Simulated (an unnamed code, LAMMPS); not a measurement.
**How settings change the result for liquid 56SiO2-24Al2O3-8MgO-8ZnO-4BeO (mol %) at 2000 K (82 atoms)**

Aim: see how far forces, energy, pressure and gap of liquid 56SiO2-24Al2O3-8MgO-8ZnO-4BeO (mol %) at 2000 K (82 atoms) move when the settings change, and what each change costs. A setting counts as converged where the r.m.s. difference of forces stays under 1 % of the r.m.s. force.

Main program and level: unnamed code; Kohn-Sham DFT, PBE, PAW (set soft_2), plane waves.

This is a report of a sequence of runs, with most program output left out.

## Step 1: Set-up

The cell holds 82 atoms: 14 Si, 12 Al, 2 Mg, 2 Zn, 1 Be and 51 O. Cell: a = 10.248 Å, b = 10.248 Å, c = 10.248 Å, α = 90.0°, β = 90.0°, γ = 90.0°. 82 atoms (14 Si, 12 Al, 2 Mg, 2 Zn, 1 Be, 51 O) placed at random at 2.66 g/cm³, melted at 4000 K for 10 ps at fixed volume with the Morse and Coulomb pair potential with partial charges (Pedone, Malavasi, Menziani, Cormack and Segre, J. Phys. Chem. B 110, 11780 (2006)). Snapshot at the end of a hold of 10 ps at 2000 K and fixed volume.

Limits known from the start: The starting topology of bonds comes from the classical model, and needn't be the one that DFT or experiment would give. Only the Γ point is sampled in the main run, in a cell whose shortest periodic width is 10 Å.

## Step 2: Making the structure

A classical potential supplies the starting structure, since it reaches far longer times than DFT.

This step: classical MD, Morse and Coulomb pair potential with partial charges (Pedone, Malavasi, Menziani, Cormack and Segre, J. Phys. Chem. B 110, 11780 (2006)) (LAMMPS 22 Jul 2025 - Update 4).

The input, in.lmp:

```
# melt-quench of Si14Al12Mg2Zn2Be1O51
units metal
atom_style charge
boundary p p p
region box block 0 10.2477 0 10.2477 0 10.2477
create_box 6 box
mass 1 28.0850   # Si
mass 2 26.9815   # Al
mass 3 24.3050   # Mg
mass 4 65.3800   # Zn
mass 5 9.0122   # Be
mass 6 15.9990   # O
create_atoms 1 random 14 498050 NULL overlap 1.5 maxtry 2000
create_atoms 2 random 12 498057 NULL overlap 1.5 maxtry 2000
create_atoms 3 random 2 498064 NULL overlap 1.5 maxtry 2000
create_atoms 4 random 2 498071 NULL overlap 1.5 maxtry 2000
create_atoms 5 random 1 498078 NULL overlap 1.5 maxtry 2000
create_atoms 6 random 51 498085 NULL overlap 1.5 maxtry 2000
pair_style hybrid/overlay pedone 5.5 coul/long 8.0
pair_coeff * * coul/long
pair_coeff 1 6 pedone 0.340554 2.006700 2.100000 1   # Si-O
pair_coeff 2 6 pedone 0.361581 1.900442 2.164818 0.9   # Al-O
pair_coeff 3 6 pedone 0.038908 2.281000 2.586153 5   # Mg-O
pair_coeff 4 6 pedone 0.001221 3.150679 2.851850 1   # Zn-O
pair_coeff 5 6 pedone 0.239919 2.527420 1.815405 1   # Be-O
pair_coeff 6 6 pedone 0.042395 1.379316 3.618701 22   # O-O
set type 1 charge 2.4
set type 2 charge 1.8
set type 3 charge 1.2
set type 4 charge 1.2
set type 5 charge 1.2
set type 6 charge -1.2
kspace_style pppm 1.0e-4
neigh_modify delay 0 every 1 check yes
# [... 31 lines left out ...]
fix md all nvt temp 2000 300 0.2
run 1700 post no
unfix md
thermo 1666
fix md all npt temp 300 300 0.2 iso 0 0 2
run 5000 post no
unfix md
write_dump all custom glass.dump id type xs ys zs modify sort id
```

Run with:

```sh
> lmp -in in.lmp -log none -nocite
```

## Step 3: Plane-wave single point

The first run fixes the reference, at a cutoff of 420 eV.

The input, input.yaml:

```yaml
crystal:
  lattice:
    - [10.2477, 0.0, 0.0]
    - [0.0, 10.2477, 0.0]
    - [0.0, 0.0, 10.2477]
  atoms:
    - { symbol: Si, position: [0.63306, 0.3744, 0.9973] }
    - { symbol: Si, position: [0.43208, 0.296, 0.31425] }
    - { symbol: Si, position: [0.32693, 0.63122, 0.96479] }
    - { symbol: Si, position: [0.92473, 0.86615, 0.86561] }
    - { symbol: Si, position: [0.14751, 0.03748, 0.24123] }
    - { symbol: Si, position: [0.17971, 0.85336, 0.81611] }
    - { symbol: Si, position: [0.92016, 0.65128, 0.03107] }
    - { symbol: Si, position: [0.32679, 0.05401, 0.64167] }
[... 70 atom lines left out ...]
    - { symbol: O, position: [0.30109, 0.56324, 0.81343] }
    - { symbol: O, position: [0.0633, 0.90369, 0.25899] }
    - { symbol: O, position: [0.80384, 0.79202, 0.38364] }
    - { symbol: O, position: [0.58859, 0.85339, 0.8434] }
kpoints:
  mp_grid: { grid: [1, 1, 1] }
hamiltonian:
  xc: pbe
scf:
  occupations: { method: gaussian, width: 0.025 }
output:
  forces: true
  stress: true
  populations: intrinsic
  dos:
    method: { smearing: { sigma: 0.08 } }
    de: 0.1
    projected: { site_lists: { Al: [Al], Be: [Be], Mg: [Mg], O: [O], Si: [Si] } }
  eigenvalues: true
  write_density: true
  write_potential: true
  volumetric_format: npy
```

Run with:

```sh
> dft run input.yaml --threads 4 --pin off --max-ram 8192MiB --backend cpu --events-out ev --progress --plain --runs-dir out
```

It took 18 s on 4 threads of Arm Neoverse V1, shared host; peak memory 1.3 GiB; 68 s of CPU time.

Numbers from this run:

```yaml
free_energy: -54932.5004 eV
free_energy_per_atom: -669.9085 eV/atom
scf_cycles: 11
pressure: 6.239 GPa
r_m_s_force_component: 3.306 eV/Å
longest_force: 21.44 eV/Å
fermi_energy: 4.682 eV
spacing_of_highest_filled_and_lowest_empty_level: 0.5905 eV
```

The r.m.s. force component of 3.3 eV/Å and the pressure of 6.2 GPa set the scale for the differences below.

## Step 4: JTH PAW set (1380 eV)

Another set of potentials is tried, to see how much of the result hangs on them. The valence count goes from 444 to 446 electrons, so the frozen core changes too. Besides, the cutoff goes from 420 to 1380 eV.

This step: Kohn-Sham DFT, PBE, PAW (jth set), plane waves (unnamed code).

input.yaml, the sections that differ from step 3:

```yaml
hamiltonian:
  xc: pbe
  pseudopotentials: { kind: paw, source: jth }
output:
  forces: true
  stress: true
  populations: true
  dos:
    method: { smearing: { sigma: 0.15 } }
    de: 0.1
    projected: { site_lists: { Al: [Al], Be: [Be], Mg: [Mg], O: [O], Si: [Si] } }
  eigenvalues: true
# crystal, kpoints, scf: as in step 3
```

Run time: 2.1 min. Hardware: 4 threads; peak memory 7.4 GiB; 8 min of CPU time.

Notices of the run: radial quadrature taken.

Keys that differ from the reference: hamiltonian.pseudopotentials.kind = "paw" and hamiltonian.pseudopotentials.source = "jth".

Forces differ from the reference by 156 meV/Å r.m.s., 4.7 % of their size; the pressure by -0.64 GPa. It took 2.1 min and 13 cycles; the reference's time can't be set against it, since the two runs asked for unlike analyses.

## Step 5: Cutoff 300 eV

A lower cutoff means fewer plane waves; the question is what that does to the forces. It goes from 420 to 300 eV.

This step: Kohn-Sham DFT, PBE, PAW (set soft_2), plane waves (unnamed code).

input.yaml, the sections that differ from step 4:

```yaml
hamiltonian:
  xc: pbe
output:
  forces: true
  stress: true
  populations: true
  dos:
    method: { smearing: { sigma: 0.1 } }
    de: 0.1
    projected: { site_lists: { Al: [Al], Be: [Be], Mg: [Mg], O: [O], Si: [Si] } }
  eigenvalues: true
basis:
  ecutwfc: "300 eV"
# crystal, kpoints, scf: as in step 4
```

Wall time 11 s (4 threads); peak memory 0.94 GiB.

The program notes that the cutoff lies under the one recommended for these potentials.

Forces differ from the reference by 53 meV/Å r.m.s., 1.6 % of their size, over a tolerance of 1 %; the energy by +274 meV/atom, the pressure by +0.072 GPa and the gap by -0.0065 eV. The setting is coarser than the default on purpose.

## Step 6: Cutoff 500 eV

A higher cutoff tests whether the basis of the reference is converged. It goes from 420 to 500 eV.

input.yaml, as its differences from that of step 5:

```diff
@@ -18,3 +18,3 @@
   dos:
-    method: { smearing: { sigma: 0.1 } }
+    method: { smearing: { sigma: 0.15 } }
     de: 0.1
@@ -23,2 +23,2 @@
 basis:
-  ecutwfc: "300 eV"
+  ecutwfc: "500 eV"
```

The job ended after 21 s (4 threads; peak memory 1.6 GiB).

Forces differ from the reference by 0.99 meV/Å r.m.s., 0.030 % of their size, well within a tolerance of 1 %; the energy by -3.2 meV/atom.

## Step 7: Accuracy low

The program's preset is set to low. The cutoff stays at 420 eV, so this doesn't test the plane-wave basis.

input.yaml, as its differences from that of step 6:

```diff
@@ -18,3 +18,3 @@
   dos:
-    method: { smearing: { sigma: 0.15 } }
+    method: { smearing: { sigma: 0.1 } }
     de: 0.1
@@ -22,3 +22,2 @@
   eigenvalues: true
-basis:
-  ecutwfc: "500 eV"
+accuracy: low
```

Elapsed: 16 s, on 4 threads; peak memory 1.3 GiB; 60 s of CPU time.

Forces differ from the reference by 0 meV/Å r.m.s., 0 % of their size. The change had no effect here: energy, forces and cycles are those of the reference.

## Step 8: Functional PBEsol

PBEsol restores the gradient expansion of exchange for slowly varying densities and usually gives shorter bonds in solids than PBE.

This step: Kohn-Sham DFT, PBEsol, PAW (set soft_2), plane waves (unnamed code).

input.yaml, as its differences from that of step 7:

```diff
@@ -10,3 +10,3 @@
 hamiltonian:
-  xc: pbe
+  xc: pbesol
 scf:
@@ -18,3 +18,3 @@
   dos:
-    method: { smearing: { sigma: 0.1 } }
+    method: { smearing: { sigma: 0.08 } }
     de: 0.1
@@ -22,2 +22 @@
   eigenvalues: true
-accuracy: low
```

Elapsed: 16 s, on 4 threads; peak memory 1.3 GiB.

Forces differ from the reference by 63 meV/Å r.m.s., 1.9 % of their size; the pressure by -2.9 GPa and the gap by -0.011 eV.

## Step 9: K-mesh 2×2×2

A denser mesh tests the sampling of the Brillouin zone.

This step: Kohn-Sham DFT, PBE, PAW (set soft_2), plane waves (unnamed code).

input.yaml, the sections that differ from step 8:

```yaml
kpoints:
  mp_grid: { grid: [2, 2, 2] }
hamiltonian:
  xc: pbe
output:
  forces: true
  stress: true
  populations: true
  dos:
    method: { smearing: { sigma: 0.1 } }
    de: 0.1
    projected: { site_lists: { Al: [Al], Be: [Be], Mg: [Mg], O: [O], Si: [Si] } }
  eigenvalues: true
# crystal, scf: as in step 8
```

The job ended after 2.4 min (4 threads; peak memory 6.2 GiB).

Forces differ from the reference by 15 meV/Å r.m.s., 0.46 % of their size, within a tolerance of 1 %; the energy by -2.4 meV/atom, the pressure by +0.027 GPa and the gap by +0.053 eV. It took 2.4 min and 11 cycles; the reference's time can't be set against it, since the two runs asked for unlike analyses.

## Step 10: Other settings

Changed here: basis.ecutwfc = "33.1 Ry", scf.occupations.method = "tetrahedron_uncorrected" and scf.occupations.width removed.

input.yaml, the sections that differ from step 9:

```yaml
kpoints:
  mp_grid: { grid: [1, 1, 1] }
scf:
  occupations: { method: tetrahedron_uncorrected }
output:
  forces: true
  stress: true
  populations: true
  dos:
    method: { smearing: { sigma: 0.15 } }
    de: 0.1
    projected: { site_lists: { Al: [Al], Be: [Be], Mg: [Mg], O: [O], Si: [Si] } }
  eigenvalues: true
basis:
  ecutwfc: "33.1 Ry"
# crystal, hamiltonian: as in step 9
```

The job ended after 18 s (4 threads; peak memory 1.4 GiB; 68 s of CPU time).

Notices of the run: tetrahedra set aside.

The program set the tetrahedra aside and kept another filling, so they aren't tested. Forces differ from the reference by 0.83 meV/Å r.m.s., 0.025 % of their size; the energy by -2.7 meV/atom.

## Step 11: The ladder side by side

Each row is set against the plane-wave reference (Kohn-Sham DFT, PBE, PAW (set soft_2), plane waves; r.m.s. force component 3.31 eV/Å). Energies are set beside the reference only for runs with its functional, potentials and electron count. The program adds a Pulay correction for the finite basis to its stress, so pressure follows the cutoff otherwise than in a code without one. Times are for 4 threads of Arm Neoverse V1, shared host. The reference's time includes grids, which some other runs skip.

| run | Δ force, r.m.s. (meV/Å) | share of r.m.s. force (%) | Δ energy (meV/atom) | Δ pressure (GPa) | Δ gap (eV) | cycles | time | host memory (GiB) |
| --- | --- | --- | --- | --- | --- | --- | --- | --- |
| reference | - | - | - | - | - | 11 | 18 s | 1.3 |
| JTH PAW set (1380 eV) | 156 | 4.71 | - | -0.639 | -2.0e-4 | 13 | 2.1 min | 7.4 |
| cutoff 300 eV | 52.8 | 1.60 | 274 | 0.0721 | -0.0065 | 11 | 11 s | 0.94 |
| cutoff 500 eV | 0.99 | 0.0299 | -3.19 | 0.0165 | 8.0e-4 | 11 | 21 s | 1.6 |
| accuracy low | 0 | 0 | 0 | 0 | 0 | 11 | 16 s | 1.3 |
| functional PBEsol | 63.2 | 1.91 | - | -2.92 | -0.0112 | 11 | 16 s | 1.3 |
| k-mesh 2×2×2 | 15.4 | 0.464 | -2.45 | 0.0269 | 0.053 | 11 | 2.4 min | 6.2 |
| basis.ecutwfc = "33.1 Ry", scf.occupations.method = "tetrahedron_uncorrected" and scf.occupations.width removed | 0.826 | 0.025 | -2.67 | 0.0145 | 4.0e-4 | 11 | 18 s | 1.4 |

## Step 12: What the reference run shows

With the settings judged, the reference run is read for its physics.

Neighbours are counted within 2.08 Å (O-Si), 2.58 Å (O-Al), 2.43 Å (O-Mg), 2.38 Å (O-Zn), 1.98 Å (O-Be), cutoffs set anew for this text.

Length of the force by element and coordination:

| element | coordination | atoms | mean length of the force (eV/Å) | spread | least | most |
| --- | --- | --- | --- | --- | --- | --- |
| Al | all | 12 | 3.92 | 1.33 | 2.33 | 7.58 |
| Al | 4 | 11 | 3.89 | 1.38 | 2.33 | 7.58 |
| Al | 5 | 1 | 4.31 | 0 | 4.31 | 4.31 |
| Be | all | 1 | 4.62 | 0 | 4.62 | 4.62 |
| Mg | all | 2 | 1.54 | 0.0852 | 1.46 | 1.63 |
| Mg | 2 | 1 | 1.63 | 0 | 1.63 | 1.63 |
| Mg | 4 | 1 | 1.46 | 0 | 1.46 | 1.46 |
| O | all | 51 | 3.78 | 3.30 | 0.436 | 19.4 |
| O | 2 | 33 | 3.92 | 3.49 | 0.436 | 19.4 |
| O | 3 | 18 | 3.52 | 2.90 | 0.729 | 14.5 |
| Si | all | 14 | 7.75 | 4.83 | 3.10 | 21.4 |
| Si | 3 | 1 | 3.10 | 0 | 3.10 | 3.10 |
| Si | 4 | 13 | 8.11 | 4.83 | 3.57 | 21.4 |
| Zn | all | 2 | 1.53 | 0.988 | 0.541 | 2.52 |
| Zn | 2 | 1 | 0.541 | 0 | 0.541 | 0.541 |
| Zn | 5 | 1 | 2.52 | 0 | 2.52 | 2.52 |

Intrinsic-atomic-orbital charges by element and coordination:

| element | coordination | atoms | mean charge (e) | spread | least | most |
| --- | --- | --- | --- | --- | --- | --- |
| Al | all | 12 | 1.34 | 0.0494 | 1.23 | 1.42 |
| Al | 4 | 11 | 1.35 | 0.0369 | 1.30 | 1.42 |
| Al | 5 | 1 | 1.23 | 0 | 1.23 | 1.23 |
| Be | all | 1 | 1.62 | 0 | 1.62 | 1.62 |
| Mg | all | 2 | 1.65 | 0.0141 | 1.64 | 1.67 |
| Mg | 2 | 1 | 1.64 | 0 | 1.64 | 1.64 |
| Mg | 4 | 1 | 1.67 | 0 | 1.67 | 1.67 |
| O | all | 51 | -0.941 | 0.0794 | -1.23 | -0.811 |
| O | 2 | 33 | -0.942 | 0.082 | -1.23 | -0.855 |
| O | 3 | 18 | -0.940 | 0.0743 | -1.10 | -0.811 |
| Si | all | 14 | 1.72 | 0.0488 | 1.63 | 1.79 |
| Si | 3 | 1 | 1.70 | 0 | 1.70 | 1.70 |
| Si | 4 | 13 | 1.72 | 0.0505 | 1.63 | 1.79 |
| Zn | all | 2 | 1.47 | 0.044 | 1.43 | 1.52 |
| Zn | 2 | 1 | 1.43 | 0 | 1.43 | 1.43 |
| Zn | 5 | 1 | 1.52 | 0 | 1.52 | 1.52 |

Density of states as counts of states in windows of 1 eV (from the Fermi level), total and the larger projections:

| from (eV) | to (eV) | total | O p | Si p |
| --- | --- | --- | --- | --- |
| -14 | -11 | 0.0 | 0.0 | 0.0 |
| -11 | -10 | 8.6 | 5.8 | 0.5 |
| -10 | -9 | 6.6 | 4.6 | 0.3 |
| -9 | -8 | 22.3 | 11.1 | 1.0 |
| -8 | -7 | 28.7 | 20.3 | 2.7 |
| -7 | -6 | 32.7 | 24.4 | 2.8 |
| -6 | -5 | 45.0 | 32.7 | 2.1 |
| -5 | -4 | 50.2 | 43.3 | 1.4 |
| -4 | -3 | 45.9 | 41.6 | 0.9 |
| -3 | -2 | 49.7 | 46.4 | 0.6 |
| -2 | -1 | 26.1 | 24.4 | 0.3 |
| -1 | 0 | 10.2 | 9.7 | 0.1 |
| 0 | 1 | 2.0 | 0.5 | 0.1 |
| 1 | 2 | 2.0 | 0.3 | 0.1 |
| 2 | 3 | 2.0 | 0.2 | 0.1 |
| 3 | 4 | 10.2 | 1.5 | 1.2 |
| 4 | 5 | 12.4 | 1.7 | 1.7 |

The curve was stored every 0.100 eV, coarse against its broadening of 0.08 eV, so these counts are rough.

Between -26 and -14 eV lie 102 more states.

Not all projections were asked for or kept, so they needn't add up to the total.

The levels nearest the highest filled one (over half full), pooled over k-points and spins:

| level less the highest filled one (eV) | occupation |
| --- | --- |
| -0.712 | 2 |
| -0.660 | 2 |
| -0.573 | 2 |
| -0.296 | 2 |
| -0.107 | 2 |
| 0 | 2 |
| 0.591 | 0 |
| 1.93 | 0 |
| 2.82 | 0 |
| 3.50 | 0 |
| 3.72 | 0 |
| 3.80 | 0 |

Valence density in the ab plane at fractional z = 0.031, with atoms of Si and Al and Be and O within 0.2 Å of it. It is the smooth field of the valence electrons, not physical close to the nuclei.

Ten steps, logarithmic in the rise over the least value, from '0' (0.0 e/Å³) to '9' (6.5 e/Å³), each cell a mean:
```
00000000000000000000012455421
00000000000000000000001233321
00000000000000000000000112110
11000011110000000000011111111
21100123211011111011223211122
32100123321223332112456532233
32100122222467753223689854334
32000122333589974223689864223
21000235544579964212467643223
21001368874456642111233333443
21001479985322211111111134554
31001368864211111233321135665
21001235542111112345431125664
21111122221123433445431113443
11111222222346664334321001111
11123444432357765333332100011
21124677642245654335554210011
21124788743223332246887421012
22124576532111111247998521112
22222333211000000135787421111
23321111100000000123454321112
23221000000000000001222222222
22210000000000000000112233322
11100000000000000000012455431
```
Columns run along a (10.2 Å), rows up along b (10.2 Å). Atoms in or near the plane, at fractional coordinates: Si at (0.92, 0.65), Al at (0.08, 0.27), Be at (0.37, 0.31), O at (0.72, 0.22), O at (0.47, 0.67), O at (0.27, 0.55).

Electrostatic potential energy in the ab plane at fractional z = 0.031, with atoms of Si and Al and Be and O within 0.2 Å of it. With pseudopotentials it is smooth inside the atoms' cores, unlike the true potential.

Ten even steps from '0' (-37 eV) to '9' (11 eV), each cell a mean:
```
99999999999999999999999888899
99999999999999999999999999999
99999999999999999999999999999
99999999999999999999999999999
99999999999999999889999999999
89999999999999998778987898778
78999999888874478778620275325
68999998655730048888610251001
68999987423641169999976760000
78999962125787899999999974114
99999930027899999999999998668
99999961158999999999999998668
99999998899999998777899999779
99999999988899886323689999999
98888999887776565000379999999
76567888852254355100479999998
55655634640036677545679999997
56765411563358888886114999987
65556756888788999994001799988
87678999999989999997324878888
99899999999999999999887655789
99999999999999999999886555689
99999999999999999999886555689
99999999999999999999987656799
```
Columns run along a (10.2 Å; values clipped at the 3rd and 97th percentile), rows up along b (10.2 Å). Atoms in or near the plane, at fractional coordinates: Si at (0.92, 0.65), Al at (0.08, 0.27), Be at (0.37, 0.31), O at (0.72, 0.22), O at (0.47, 0.67), O at (0.27, 0.55).

Mean intrinsic-atomic-orbital charges: Al +1.34, Be +1.62, Mg +1.65, O -0.94, Si +1.72, Zn +1.47 e.

(Continued in part 2 of 2.)

[Logs are printed without paths, hosts, clocks, repeated set-up lines and the standing remarks that a program may print on its own settings, such as how far it seeks lower states.]

[Hosts, paths, dates, database ids (printed as entryN), source tags and the programs' standing remarks are cut or masked in the printed files.]
